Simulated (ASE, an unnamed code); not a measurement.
# Convergence of a linear-scaling basis for CsF-terminated CsHgF3 nanocube (189 atoms), part 2 of 2

Wanted: errors and times of a linear-scaling basis for CsF-terminated CsHgF3 nanocube (189 atoms). A setting counts as converged where the r.m.s. difference of forces stays under 1 % of the r.m.s. force.

unnamed code; Kohn-Sham DFT, PBE, PAW (set soft_2), plane waves.

The cell: 27 Hg, 108 F and 54 Cs. Beside vacuum, support functions can miss their usual error bounds without a warning. The levels lack spin–orbit coupling.

So far. Step 2 (Plane-wave single point): Forces differ by site in this geometry: F atoms with 3 neighbours bear 0.97 eV/Å on average, against 0.52 eV/Å for those with 6. Mean Löwdin charges: Cs +0.89, F -0.72, Hg +1.42 e (they miss 0.51 % of the electrons, so they add up to more than the cell's charge).

## 3. Distances and neighbours (continued)

The surroundings of Hg134, one of the 27 Hg atoms, nearest first, numbered as they follow in the input and with coordinates relative to it.

| atom | x | y | z | distance (Å) | bonds | Fx | Fy | Fz (eV/Å) |
| --- | --- | --- | --- | --- | --- | --- | --- | --- |
| Hg134 | 0.00 | 0.00 | 0.00 | 0.00 | 6 | -0.38 | -0.16 | -0.90 |
| F177 | 2.25 | 0.00 | -0.10 | 2.25 | 5 | 0.27 | 0.07 | 0.08 |
| F140 | -0.07 | 0.05 | 2.26 | 2.26 | 6 | 0.13 | 0.01 | -0.49 |
| F137 | -0.10 | -2.29 | -0.11 | 2.29 | 6 | 0.17 | 0.53 | 0.05 |
| F154 | -0.15 | 2.29 | -0.06 | 2.29 | 6 | 0.17 | 0.03 | 0.11 |
| F136 | -2.31 | -0.01 | -0.12 | 2.31 | 6 | 0.27 | 0.08 | 0.09 |
| F135 | -0.09 | 0.04 | -2.42 | 2.43 | 6 | 0.19 | 0.04 | 0.80 |
| Cs178 | 2.21 | -2.25 | 2.18 | 3.83 | 8 | -0.23 | -0.19 | 0.03 |

The column of bonds counts only the pairs F-Cs within 3.77 Å, F-Hg within 2.74 Å; other neighbours, such as metal atoms beside each other in a compound, aren't counted, and periodic images can show an atom twice.

## 4. Support functions medium

With localised support functions most steps grow linearly with size, though the diagonalisation grows faster unless the density matrix is cut; this run measures error and cost at this size. Besides, the program derives a nominal cutoff of 631 eV for this run, against the reference's 420.

This step: Kohn-Sham DFT, PBE, PAW (set soft_2), localised support functions (medium) (unnamed code).

The input, input.yaml:

```yaml
crystal:
  lattice:
    - [25.71, 0.0, 0.0]
    - [0.0, 25.71, 0.0]
    - [0.0, 0.0, 25.71]
  atoms:
    [... the 189 atom lines of step 2 ...]
kpoints:
  mp_grid: { grid: [1, 1, 1] }
hamiltonian:
  xc: pbe
scf:
  occupations: { method: fixed }
  eigensolver: { kind: { support_functions: { accuracy: medium } } }
  mixing: { beta: 0.2 }
  max_iter: 150
output:
  forces: true
  eigenvalues: true
```

On the command line:

```sh
$ dft run input.yaml --threads 32 --pin off --max-ram 143360MiB --backend cuda --events-out ev --progress --plain --runs-dir out
```

Numbers of over 12 decimals in the logs are rounded to 6 here.

The program printed:

```text
Warning: scf.eigensolver.kind.support_functions: disabling space-group detection — the functions' gradient is summed over unrotated k-points, so no spatial operation reduces the k-mesh or symmetrises the density; time reversal is kept, so that k and −k are solved as one point where they differ and the mesh holds both, and exact exchange and, on two spinor components, a DFT+U term hold to it where the run has them: [...]
Warning: basis.ecutwfc = 631 eV, auto-derived: no grid that the accuracy of the support functions lays serves the files at the lower one that their records recommend; a deck with other species or settings can derive another value
settings of this run that can trade accuracy for cost: scf.eigensolver.kind.support_functions [...]
[...]
GPU FFT provider: cuFFT
GPU libraries: cuBLAS 13.8.1, cuFFT 12.4.0, cuSOLVER 12.3.2
[...]
Crystal: 189 atoms, lattice volume = 16994.415 Å³
Basis set: ecut = 631 eV, 611941 PW (Γ), exchange–correlation on 432×432×432 points (8 copies of the dense FFT grid, shifted against one another)
Bands: 1070, of which v1, the nominal top of the filled ones, is band 891 counted from 1 (890 counted from 0)
Symmetry: 1 space group operations
k-points: 1
[...]
GPU buffer pool allocated for 10077696 grid points (all kernels)
[...]
SCF iter   1: F=—  HF=-766709.226471 eV  |F-HF|=—  |Δ(HF+E_count)|=         —  Δρ=5.18e-2  dr2=4.93e2  ethr=1.00e-1
[...]
SCF iter  37: F=-766576.888832 eV  HF=-766576.888835 eV  |F-HF|=2.52e-6  |Δ(HF+E_count)|=   2.71e-7  Δρ=3.88e-6  dr2=3.05e-6  ethr=1.06e-10
SCF 1 converged in 37 iterations: F = -766576.896436 eV  dr2 = 3.05e-6
[...]
SCF converged after 37 iterations
Stability not checked: this state was not tested for a lower state beside it, because the mixer in use, unlike msr1, does not test its closes by its own steps (another_mixer; see scf.mixing.algorithm and scf.lower_state_search)
Free energy (F): -766576.896436 eV
[...]
Internal energy: -766576.896436 eV  (E = F + TS)
E sigma→0 (E₀):  -766576.896436 eV
Fermi energy:    -0.334609 eV
[...]
Σ components = -766576.896436   (vs F -766576.896436, Δ=0.00e0)
--- Forces (eV/Å), atoms counted from 1 ---
[... 189 lines of forces left out ...]
  max |Σ_I F_I| component: 1.64e-3 eV/Å
--- Band table (eV) ---
[... left out ...]
```

Elapsed: 19 s, on 1 × NVIDIA GB200 with 32 threads of Arm Neoverse V2, shared host; peak memory 7.1 GiB.

That memory is the host's; the program planned up to 19.8 GiB on the GPU.

The program notes that the band table was not solved further than the SCF left it and it switched symmetry off.

Keys that differ from the reference: support_functions.accuracy = "medium", scf.max_iter = 150 and scf.mixing.beta = 0.2.

Forces differ from the reference by 0.54 meV/Å r.m.s., 0.11 % of their size, well within a tolerance of 1 %; the energy by -4.9 meV/atom. It took 19 s and 37 cycles; the reference's time can't be set against it, since the two runs asked for unlike analyses.

## 5. Cost against change

Differences are against the plane-wave reference (Kohn-Sham DFT, PBE, PAW (set soft_2), plane waves), whose r.m.s. force component is 0.488 eV/Å. Energies are set beside the reference only for runs with its functional, potentials and electron count. Times are for 1 × NVIDIA GB200 with 32 threads of Arm Neoverse V2, shared host. The reference's time includes the DOS, which some other runs skip.

| run | Δ force, r.m.s. (meV/Å) | share of r.m.s. force (%) | Δ energy (meV/atom) | Δ gap (eV) | cycles | time | host memory (GiB) | planned on the GPU (GiB) |
| --- | --- | --- | --- | --- | --- | --- | --- | --- |
| reference | - | - | - | - | 25 | 12 s | 5.2 | 40 |
| support functions medium | 0.542 | 0.111 | -4.89 | -5.0e-4 | 37 | 19 s | 7.1 | 20 |

## 6. Results

- free energy per atom: -4055.9575 eV/atom
- r.m.s. force component: 0.4875 eV/Å
- spacing of highest filled and lowest empty level: 0.0368 eV
- wall time of the 2 DFT runs: 31 s

What this shows: Against plane waves at 420 eV, the forces differ by 0.54 meV/Å (0.11 %) with support functions medium. At 189 atoms the run with support functions medium takes roughly 1.6 times the time of plane waves (whose run also made extra analyses, so the like-for-like ratio is larger), in 37 SCF cycles against 25. In energy the support functions at preset levels lie below plane waves at 420 eV. Their grid holds more waves than that cutoff, so part of the difference is likely the reference's own basis error.

Occupations were fixed, yet the highest filled and lowest empty levels lie only 0.037 eV apart (at Γ alone), so the cell may have no gap and the filling was imposed. Forces differ by site in this geometry: F atoms with 3 neighbours bear 0.97 eV/Å on average, against 0.52 eV/Å for those with 6. With the cutoffs above, 44 % of Cs atoms have 8, 48 % of F atoms have 6 and all Hg atoms have 6 bonded neighbours.

What to keep in mind: The geometry was built by rule, was displaced at random and isn't relaxed at this level: its force components are 0.49 eV/Å r.m.s.

[Logs are printed without paths, hosts, clocks, repeated set-up lines and the standing remarks that a program may print on its own settings, such as how far it seeks lower states.]

[Hosts, paths, dates, database ids (printed as entryN), source tags and the programs' standing remarks are cut or masked in the printed files.]
